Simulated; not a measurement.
# WO3: band edges against volume, part 2 of 3

Aim: follow the gap, extrema and masses of WO3 with volume. The cell was relaxed beforehand at this level; its volume lies 0.5 % under that of the starting entry.

DFT PBEsol, scalar-relativistic, plane waves, PAW.

So far, gap on the ground-state mesh (eV): step 2 (tight relaxation) 0.582; step 3 (another volume, V/V0 1.06) 0.508; step 4 (band mesh and path, V/V0 1.06) 0.508.

## 5. Curvature at the band edges, V/V0 1.06

The curvature is taken from levels at small steps around each extremum, in 13 directions and at two step lengths.

The input, input.yaml:

```yaml
crystal:
  lattice:
    - [3.8738544127, 0.0, 0.0]
    - [0.0, 3.8738544127, 0.0]
    - [0.0, 0.0, 3.8738544127]
  atoms:
    - { symbol: W, position: [0.0, 0.0, 0.0] }
    - { symbol: O, position: [0.0, 0.0, 0.5] }
    - { symbol: O, position: [0.0, 0.5, 0.0] }
    - { symbol: O, position: [0.5, 0.0, 0.0] }
kpoints:
  mp_grid: { grid: [10, 10, 10] }
hamiltonian:
  xc: pbesol
scf:
  occupations: { method: gaussian, width: 0.01 }
  n_extra_bands: 10
output:
  eigenvalues: true
  eigenstates:
    kpoints:
      - [0.0, 0.0, 0.0]
      - [0.004932345, 0.0, 0.0]
      - [0.0, 0.004932345, 0.0]
      - [0.0, 0.0, 0.004932345]
      - [0.003487694, 0.003487694, 0.0]
      - [0.003487694, -0.003487694, 0.0]
      - [0.003487694, 0.0, 0.003487694]
      - [0.003487694, 0.0, -0.003487694]
      [... 98 more points cut here ...]
checkpoint:
  read: start.run
  write: ck
  compress: false
  write_wavefunctions: false
  write_every: 100000
```

Command:

```console
$ dft run input.yaml --threads 4 --pin off --max-ram 8192MiB --backend cpu --events-out ev --progress --plain --runs-dir out
```

Numbers of over 12 decimals in the logs are rounded to 6 here.

The log of the run:

```text
[...]
Crystal: 4 atoms, lattice volume = 58.134 Å³
Basis set: ecut = 420 eV, 1141 PW (Γ)
Bands: 26, of which v1, the nominal top of the filled ones, is band 16 counted from 1 (15 counted from 0)
Symmetry: 48 space group operations
[...]
k-points: 56 of 1000
[...]
SCF iter   2: F=-11939.986625 eV  HF=-11939.986625 eV  |F-HF|=2.44e-8  |Δ(HF+E_count)|=   4.21e-8  Δρ=7.84e-6  dr2=1.60e-8  ethr=1.63e-10  ⟨swp⟩=4.0  Hψ=3741  notcnv=0
SCF 1 converged in 2 iterations: F = -11939.986625 eV  dr2 = 1.60e-8
[...]
SCF converged after 2 iterations
Free energy (F): -11939.986625 eV
[...]
Internal energy: -11939.986625 eV  (E = F + TS)
E sigma→0 (E₀):  -11939.986625 eV
Fermi energy:    5.538076 eV
[...]
--- Band table (eV; the first three rows and the last of 56) ---
  k-point 0: bands = [... 12 lower, 4.1928, 4.2717, 4.2717, 4.2717, 5.7921, 5.7921, 5.7921, 10.3230, ... 6 higher]
  k-point 1: bands = [... 12 lower, 3.9611, 4.1664, 4.2465, 4.2465, 5.7967, 6.2951, 6.2951, 10.3242, ... 6 higher]
  k-point 2: bands = [... 12 lower, 3.5049, 4.0982, 4.2494, 4.2494, 5.8087, 7.2145, 7.2145, 10.3272, ... 6 higher]
  k-point 55: bands = [... 12 lower, 0.1904, 5.2841, 5.2841, 5.2841, 10.3529, 10.3529, 10.3529, 14.5031, ... 6 higher]
```

It took 2.8 s on 4 threads of Intel Xeon Platinum 8488C (Sapphire Rapids), shared host; peak memory 0.5 GiB; 9.6 s of CPU time.

This step gave:

```
gap                             : 0.508 eV
least direct gap at the extrema : 1.520 eV
```

Principal masses from central differences at 0.008 and 0.03 1/Å; none where several bands meet, where no mass tensor could be fitted or where the gap at the point is too small for a parabola. Band extrema:

```
      band  point    k1    k2    k3  valleys in the zone  degeneracy  E - E_VBM (eV)  direct gap there (eV)  m1 (m_e)  m2 (m_e)  m3 (m_e)  DOS mass of one valley (m_e)  conductivity mass (m_e)  non-parabolicity (1/eV)
conduction      Γ     0     0     0                    1           3           0.508                   1.52         -         -         -                             -                        -                        -
   valence      R  -0.5  -0.5  -0.5                    1           3               0                  5.069         -         -         -                             -                        -                        -
```

Cartesian directions of the cell. Directional masses, by row:

```csv
band,point,branch from the edge,offset from the edge (eV),m along 100 (m_e),m along 010 (m_e),m along 001 (m_e),m along 110 (m_e),m along 101 (m_e),m along 011 (m_e),m along 111 (m_e)
conduction,Γ,1,0,21.2,21.2,21.2,0.353,0.353,0.353,0.266
conduction,Γ,2,0,0.156,0.156,0.156,0.275,0.275,0.275,0.219
conduction,Γ,3,0,0.156,0.156,0.156,0.156,0.156,0.156,0.219
valence,R,1,0,-,-,-,3.3,3.3,3.3,2.5
valence,R,2,0,1.19,1.19,1.19,1.83,1.83,1.83,1.55
valence,R,3,0,1.19,1.19,1.19,1.19,1.19,1.19,1.55
```

The band alignment (eV, zero at the valence-band maximum):

```
              energy (eV)
conduction Γ         0.51
conduction Γ         0.51
conduction Γ         0.51
   valence R         0.00
   valence R         0.00
   valence R         0.00
```

At V/V0 = 1.06 the gap is 0.51 eV, from R to Γ.

## 6. Another volume, V/V0 1.03

The next volume of the series.

The cell differs from the one that the last finished run ended in (a 3.874 → 3.837 Å, b 3.874 → 3.837 Å, c 3.874 → 3.837 Å).

The input, input.yaml:

```yaml
crystal:
  lattice:
    - [3.8369583193, 0.0, 0.0]
    - [0.0, 3.8369583193, 0.0]
    - [0.0, 0.0, 3.8369583193]
  atoms:
    - { symbol: W, position: [0.0, 0.0, 0.0] }
    - { symbol: O, position: [0.0, 0.0, 0.5] }
    - { symbol: O, position: [0.0, 0.5, 0.0] }
    - { symbol: O, position: [0.5, 0.0, 0.0] }
kpoints:
  mp_grid: { grid: [10, 10, 10] }
hamiltonian:
  xc: pbesol
scf:
  occupations: { method: gaussian, width: 0.02 }
output:
  forces: true
  stress: true
  eigenvalues: true
  write_density: true
  write_potential: true
  elf: true
  volumetric_format: npy
```

The log of the run:

```text
[...]
Crystal: 4 atoms, lattice volume = 56.489 Å³
Basis set: ecut = 420 eV, 1141 PW (Γ), exchange–correlation on 54×54×54 points (8 copies of the dense FFT grid, shifted against one another)
Bands: 20, of which v1, the nominal top of the filled ones, is band 16 counted from 1 (15 counted from 0)
Symmetry: 48 space group operations
[...]
k-points: 56 of 1000
[...]
P = ⅓ Tr σ = -6.8351 GPa (-68.351 kbar)
--- Band table (eV; the first three rows and the last of 56) ---
  k-point 0: bands = [... 12 lower, 4.5106, 4.6224, 4.6224, 4.6224, 6.1948, 6.1948, 6.1948, 11.0041]
  k-point 1: bands = [... 12 lower, 4.2925, 4.4830, 4.5892, 4.5892, 6.1997, 6.7129, 6.7129, 11.0053]
  k-point 2: bands = [... 12 lower, 3.8067, 4.4101, 4.5904, 4.5904, 6.2127, 7.6666, 7.6666, 11.0085]
  k-point 55: bands = [... 12 lower, 0.3778, 5.6502, 5.6502, 5.6502, 10.9499, 10.9499, 10.9499, 14.8143]
[key lines of the parts left out:]
SCF converged after 7 iterations
Free energy (F): -11940.086753 eV
Fermi energy:    5.922645 eV
```

Run time: 1.8 s. Hardware: 4 threads; peak memory 0.51 GiB; 5.5 s of CPU time.

The run ends at a pressure of -6.84 GPa.

## 7. Band mesh and path, V/V0 1.03

input.yaml, the sections that differ from step 6:

```yaml
kpoints:
  mp_grid: { grid: [10, 10, 10] }
  band_path:
    path:
      - [[0.0, 0.0, 0.0], [0.0, 0.5, 0.0], [0.5, 0.5, 0.0], [0.0, 0.0, 0.0], [0.5, 0.5, 0.5], [0.0, 0.5, 0.0]]
      - [[0.5, 0.5, 0.5], [0.5, 0.5, 0.0]]
    npoints: 8
scf:
  occupations: { method: gaussian, width: 0.01 }
  n_extra_bands: 10
output:
  eigenvalues: true
  boltztrap: { nscf_kmesh: [12, 12, 12] }
checkpoint:
  read: start.run
  write: ck
  compress: false
  write_wavefunctions: false
  write_every: 100000
# crystal, hamiltonian: as in step 6
```

The log of the run:

```text
[...]
Crystal: 4 atoms, lattice volume = 56.489 Å³
Basis set: ecut = 420 eV, 1141 PW (Γ)
Bands: 26, of which v1, the nominal top of the filled ones, is band 16 counted from 1 (15 counted from 0)
Symmetry: 48 space group operations
[...]
k-points: 56 of 1000
[...]
--- Band table (eV; the first three rows and the last of 56) ---
  k-point 0: bands = [... 12 lower, 4.5107, 4.6225, 4.6225, 4.6225, 6.1947, 6.1947, 6.1947, 11.0042, ... 6 higher]
  k-point 1: bands = [... 12 lower, 4.2926, 4.4831, 4.5893, 4.5893, 6.1996, 6.7128, 6.7128, 11.0054, ... 6 higher]
  k-point 2: bands = [... 12 lower, 3.8068, 4.4103, 4.5905, 4.5905, 6.2126, 7.6665, 7.6665, 11.0086, ... 6 higher]
  k-point 55: bands = [... 12 lower, 0.3778, 5.6503, 5.6503, 5.6503, 10.9498, 10.9498, 10.9498, 14.8141, ... 6 higher]
[key lines of the parts left out:]
SCF converged after 2 iterations
Free energy (F): -11940.087261 eV
Fermi energy:    5.922492 eV
```

The job ended after 2.7 s (4 threads; peak memory 0.5 GiB).

Electronic bands along the path, in eV, zero at the Fermi level of the run; v1 is the highest filled band, c1 the lowest empty one:

```csv
point,v4,v3,v2,v1,c1,c2,c3,c4
Γ,-1.41,-1.30,-1.30,-1.30,0.27,0.27,0.27,5.08
halfway,-2.29,-1.56,-1.33,-1.33,0.30,2.23,2.23,5.09
X,-2.66,-1.70,-1.32,-1.32,0.32,3.67,3.67,5.09
halfway,-2.31,-2.21,-1.89,-0.83,2.26,3.69,4.19,6.20
M,-2.53,-2.13,-2.13,-0.28,3.69,3.69,5.01,6.49
halfway,-2.21,-1.98,-1.91,-1.00,2.17,2.32,3.08,6.02
Γ,-1.41,-1.30,-1.30,-1.30,0.27,0.27,0.27,5.08
halfway,-4.18,-1.16,-1.16,-0.87,2.90,3.18,3.18,8.68
R,-5.54,-0.27,-0.27,-0.27,5.03,5.03,5.03,8.89
halfway,-4.15,-1.06,-1.04,-0.72,3.10,4.13,4.27,8.66
X,-2.66,-1.70,-1.32,-1.32,0.32,3.67,3.67,5.09
jump to R,-5.54,-0.27,-0.27,-0.27,5.03,5.03,5.03,8.89
halfway,-4.89,-0.88,-0.88,-0.28,4.21,4.21,5.02,9.39
M,-2.53,-2.13,-2.13,-0.28,3.69,3.69,5.01,6.49
```

The path shows an indirect gap of 0.54 eV (valence top at R, conduction bottom at Γ). The least direct gap is 1.57 eV.

## 8. Effective masses, V/V0 1.03

input.yaml, the sections that differ from step 7:

```yaml
kpoints:
  mp_grid: { grid: [10, 10, 10] }
output:
  eigenvalues: true
  eigenstates:
    kpoints:
      - [0.0, 0.0, 0.0]
      - [0.004885367, 0.0, 0.0]
      - [0.0, 0.004885367, 0.0]
      - [0.0, 0.0, 0.004885367]
      - [0.003454476, 0.003454476, 0.0]
      - [0.003454476, -0.003454476, 0.0]
      - [0.003454476, 0.0, 0.003454476]
      - [0.003454476, 0.0, -0.003454476]
      [... 98 more points cut here ...]
# crystal, hamiltonian, scf, checkpoint: as in step 7
```

The log of the run:

```text
[...]
Crystal: 4 atoms, lattice volume = 56.489 Å³
Basis set: ecut = 420 eV, 1141 PW (Γ)
Bands: 26, of which v1, the nominal top of the filled ones, is band 16 counted from 1 (15 counted from 0)
Symmetry: 48 space group operations
[...]
k-points: 56 of 1000
[...]
--- Band table (eV; the first three rows and the last of 56) ---
  k-point 0: bands = [... 12 lower, 4.5107, 4.6225, 4.6225, 4.6225, 6.1947, 6.1947, 6.1947, 11.0042, ... 6 higher]
  k-point 1: bands = [... 12 lower, 4.2926, 4.4831, 4.5893, 4.5893, 6.1996, 6.7128, 6.7128, 11.0054, ... 6 higher]
  k-point 2: bands = [... 12 lower, 3.8068, 4.4103, 4.5905, 4.5905, 6.2126, 7.6665, 7.6665, 11.0086, ... 6 higher]
  k-point 55: bands = [... 12 lower, 0.3778, 5.6503, 5.6503, 5.6503, 10.9498, 10.9498, 10.9498, 14.8141, ... 6 higher]
[key lines of the parts left out:]
SCF converged after 2 iterations
Free energy (F): -11940.087261 eV
Fermi energy:    5.922492 eV
```

Wall time 2.6 s (4 threads); peak memory 0.5 GiB.

Principal masses from central differences at 0.008 and 0.03 1/Å; none where several bands meet, where no mass tensor could be fitted or where the gap at the point is too small for a parabola. Band extrema:

```csv
band,point,k1,k2,k3,valleys in the zone,degeneracy,E - E_VBM (eV),direct gap there (eV),m1 (m_e),m2 (m_e),m3 (m_e),DOS mass of one valley (m_e),conductivity mass (m_e),non-parabolicity (1/eV)
conduction,Γ,0,0,0,1,3,0.5444,1.572,-,-,-,-,-,-
valence,R,-0.5,-0.5,-0.5,1,3,0,5.3,-,-,-,-,-,-
```

At V/V0 = 1.03 the gap is 0.54 eV, from R to Γ, against 0.51 eV (R to Γ) at 1.06.

## 9. Another volume, V/V0 0.97

The next volume of the series.

The cell differs from the one that the last finished run ended in (a 3.837 → 3.761 Å, b 3.837 → 3.761 Å, c 3.837 → 3.761 Å).

The input, input.yaml:

```yaml
crystal:
  lattice:
    - [3.7609588761, 0.0, 0.0]
    - [0.0, 3.7609588761, 0.0]
    - [0.0, 0.0, 3.7609588761]
  atoms:
    - { symbol: W, position: [0.0, 0.0, 0.0] }
    - { symbol: O, position: [0.0, 0.0, 0.5] }
    - { symbol: O, position: [0.0, 0.5, 0.0] }
    - { symbol: O, position: [0.5, 0.0, 0.0] }
kpoints:
  mp_grid: { grid: [10, 10, 10] }
hamiltonian:
  xc: pbesol
scf:
  occupations: { method: gaussian, width: 0.02 }
output:
  forces: true
  stress: true
  eigenvalues: true
```

The log of the run:

```text
[...]
Crystal: 4 atoms, lattice volume = 53.198 Å³
Basis set: ecut = 420 eV, 1021 PW (Γ), exchange–correlation on 54×54×54 points (8 copies of the dense FFT grid, shifted against one another)
Bands: 20, of which v1, the nominal top of the filled ones, is band 16 counted from 1 (15 counted from 0)
Symmetry: 48 space group operations
[...]
k-points: 56 of 1000
[...]
P = ⅓ Tr σ = 8.0656 GPa (80.656 kbar)
--- Band table (eV; the first three rows and the last of 56) ---
  k-point 0: bands = [... 12 lower, 5.2032, 5.4029, 5.4029, 5.4029, 7.0681, 7.0681, 7.0681, 12.5015]
  k-point 1: bands = [... 12 lower, 5.0238, 5.1714, 5.3513, 5.3513, 7.0738, 7.6194, 7.6194, 12.5028]
  k-point 2: bands = [... 12 lower, 4.4658, 5.0886, 5.3467, 5.3467, 7.0888, 8.6485, 8.6485, 12.5062]
  k-point 55: bands = [... 12 lower, 0.7843, 6.4482, 6.4482, 6.4482, 12.2547, 12.2547, 12.2547, 15.4839]
[key lines of the parts left out:]
SCF converged after 7 iterations
Free energy (F): -11940.082451 eV
Fermi energy:    6.758246 eV
```

Elapsed: 1.4 s, on 4 threads; peak memory 0.5 GiB.

The run ends at a pressure of 8.07 GPa.

## 10. Bands over the whole zone, V/V0 0.97

input.yaml, the sections that differ from step 9:

```yaml
kpoints:
  mp_grid: { grid: [10, 10, 10] }
  band_path:
    path:
      - [[0.0, 0.0, 0.0], [0.0, 0.5, 0.0], [0.5, 0.5, 0.0], [0.0, 0.0, 0.0], [0.5, 0.5, 0.5], [0.0, 0.5, 0.0]]
      - [[0.5, 0.5, 0.5], [0.5, 0.5, 0.0]]
    npoints: 8
scf:
  occupations: { method: gaussian, width: 0.01 }
  n_extra_bands: 10
output:
  eigenvalues: true
  boltztrap: { nscf_kmesh: [12, 12, 12] }
checkpoint:
  read: start.run
  write: ck
  compress: false
  write_wavefunctions: false
  write_every: 100000
# crystal, hamiltonian: as in step 9
```

The log of the run:

```text
[...]
Crystal: 4 atoms, lattice volume = 53.198 Å³
Basis set: ecut = 420 eV, 1021 PW (Γ)
Bands: 26, of which v1, the nominal top of the filled ones, is band 16 counted from 1 (15 counted from 0)
Symmetry: 48 space group operations
[...]
k-points: 56 of 1000
[...]
--- Band table (eV; the first three rows and the last of 56) ---
  k-point 0: bands = [... 12 lower, 5.2033, 5.4030, 5.4030, 5.4030, 7.0680, 7.0680, 7.0680, 12.5017, ... 6 higher]
  k-point 1: bands = [... 12 lower, 5.0240, 5.1715, 5.3514, 5.3514, 7.0737, 7.6194, 7.6194, 12.5030, ... 6 higher]
  k-point 2: bands = [... 12 lower, 4.4660, 5.0887, 5.3468, 5.3468, 7.0887, 8.6484, 8.6484, 12.5064, ... 6 higher]
  k-point 55: bands = [... 12 lower, 0.7844, 6.4483, 6.4483, 6.4483, 12.2547, 12.2547, 12.2547, 15.4838, ... 6 higher]
[key lines of the parts left out:]
SCF converged after 2 iterations
Free energy (F): -11940.082954 eV
Fermi energy:    6.758130 eV
```

Wall time 2.8 s (4 threads); peak memory 0.5 GiB.

## 11. Curvature at the band edges, V/V0 0.97

input.yaml, the sections that differ from step 10:

```yaml
kpoints:
  mp_grid: { grid: [10, 10, 10] }
output:
  eigenvalues: true
  eigenstates:
    kpoints:
      - [0.0, 0.0, 0.0]
      - [0.004788602, 0.0, 0.0]
      - [0.0, 0.004788602, 0.0]
      - [0.0, 0.0, 0.004788602]
      - [0.003386053, 0.003386053, 0.0]
      - [0.003386053, -0.003386053, 0.0]
      - [0.003386053, 0.0, 0.003386053]
      - [0.003386053, 0.0, -0.003386053]
      [... 98 more points cut here ...]
# crystal, hamiltonian, scf, checkpoint: as in step 10
```

The log of the run:

```text
[...]
Crystal: 4 atoms, lattice volume = 53.198 Å³
Basis set: ecut = 420 eV, 1021 PW (Γ)
Bands: 26, of which v1, the nominal top of the filled ones, is band 16 counted from 1 (15 counted from 0)
Symmetry: 48 space group operations
[...]
k-points: 56 of 1000
[...]
--- Band table (eV; the first three rows and the last of 56) ---
  k-point 0: bands = [... 12 lower, 5.2033, 5.4030, 5.4030, 5.4030, 7.0680, 7.0680, 7.0680, 12.5017, ... 6 higher]
  k-point 1: bands = [... 12 lower, 5.0240, 5.1715, 5.3514, 5.3514, 7.0737, 7.6194, 7.6194, 12.5030, ... 6 higher]
  k-point 2: bands = [... 12 lower, 4.4660, 5.0887, 5.3468, 5.3468, 7.0887, 8.6484, 8.6484, 12.5064, ... 6 higher]
  k-point 55: bands = [... 12 lower, 0.7844, 6.4483, 6.4483, 6.4483, 12.2547, 12.2547, 12.2547, 15.4838, ... 6 higher]
[key lines of the parts left out:]
SCF converged after 2 iterations
Free energy (F): -11940.082954 eV
Fermi energy:    6.758130 eV
```

Wall time 2.6 s (4 threads); peak memory 0.5 GiB; 8.8 s of CPU time.

Principal masses from central differences at 0.008 and 0.03 1/Å; none where several bands meet, where no mass tensor could be fitted or where the gap at the point is too small for a parabola. Band extrema:

```
      band  point    k1    k2    k3  valleys in the zone  degeneracy  E - E_VBM (eV)  direct gap there (eV)  m1 (m_e)  m2 (m_e)  m3 (m_e)  DOS mass of one valley (m_e)  conductivity mass (m_e)  non-parabolicity (1/eV)
conduction      Γ     0     0     0                    1           3          0.6197                  1.665         -         -         -                             -                        -                        -
   valence      R  -0.5  -0.5  -0.5                    1           3               0                  5.806         -         -         -                             -                        -                        -
```

At V/V0 = 0.97 the gap is 0.62 eV, from R to Γ, against 0.54 eV (R to Γ) at 1.03.

## 12. Another volume, V/V0 0.94

The next volume of the series.

The cell differs from the one that the last finished run ended in (a 3.761 → 3.722 Å, b 3.761 → 3.722 Å, c 3.761 → 3.722 Å).

The input, input.yaml:

```yaml
crystal:
  lattice:
    - [3.7217793719, 0.0, 0.0]
    - [0.0, 3.7217793719, 0.0]
    - [0.0, 0.0, 3.7217793719]
  atoms:
    - { symbol: W, position: [0.0, 0.0, 0.0] }
    - { symbol: O, position: [0.0, 0.0, 0.5] }
    - { symbol: O, position: [0.0, 0.5, 0.0] }
    - { symbol: O, position: [0.5, 0.0, 0.0] }
kpoints:
  mp_grid: { grid: [10, 10, 10] }
hamiltonian:
  xc: pbesol
scf:
  occupations: { method: gaussian, width: 0.02 }
output:
  forces: true
  stress: true
  eigenvalues: true
```

The log of the run:

```text
[...]
Crystal: 4 atoms, lattice volume = 51.553 Å³
Basis set: ecut = 420 eV, 1021 PW (Γ), exchange–correlation on 50×50×50 points (8 copies of the dense FFT grid, shifted against one another)
Bands: 20, of which v1, the nominal top of the filled ones, is band 16 counted from 1 (15 counted from 0)
Symmetry: 48 space group operations
[...]
k-points: 56 of 1000
[...]
P = ⅓ Tr σ = 17.5708 GPa (175.708 kbar)
--- Band table (eV; the first three rows and the last of 56) ---
  k-point 0: bands = [... 12 lower, 5.5793, 5.8383, 5.8383, 5.8383, 7.5423, 7.5423, 7.5423, 13.3257]
  k-point 1: bands = [... 12 lower, 5.4304, 5.5457, 5.7783, 5.7783, 7.5484, 8.1121, 8.1121, 13.3270]
  k-point 2: bands = [... 12 lower, 4.8268, 5.4578, 5.7693, 5.7693, 7.5647, 9.1828, 9.1828, 13.3306]
  k-point 55: bands = [... 12 lower, 1.0055, 6.8858, 6.8858, 6.8858, 12.9694, 12.9694, 12.9694, 15.8453]
[key lines of the parts left out:]
SCF converged after 7 iterations
Free energy (F): -11939.952029 eV
Fermi energy:    7.214043 eV
```

Wall time 1.4 s (4 threads); peak memory 0.5 GiB; 4.3 s of CPU time.

The run ends at a pressure of 17.57 GPa.

(Continued in part 3 of 3.)

[Launcher and loader lines and one remark on files are left out of these logs.]

[Logs are printed without paths, hosts, clocks, repeated set-up lines and the standing remarks that a program may print on its own settings, such as how far it seeks lower states.]

[Hosts, paths, dates, database ids (printed as entryN), source tags and the programs' standing remarks are cut or masked in the printed files.]
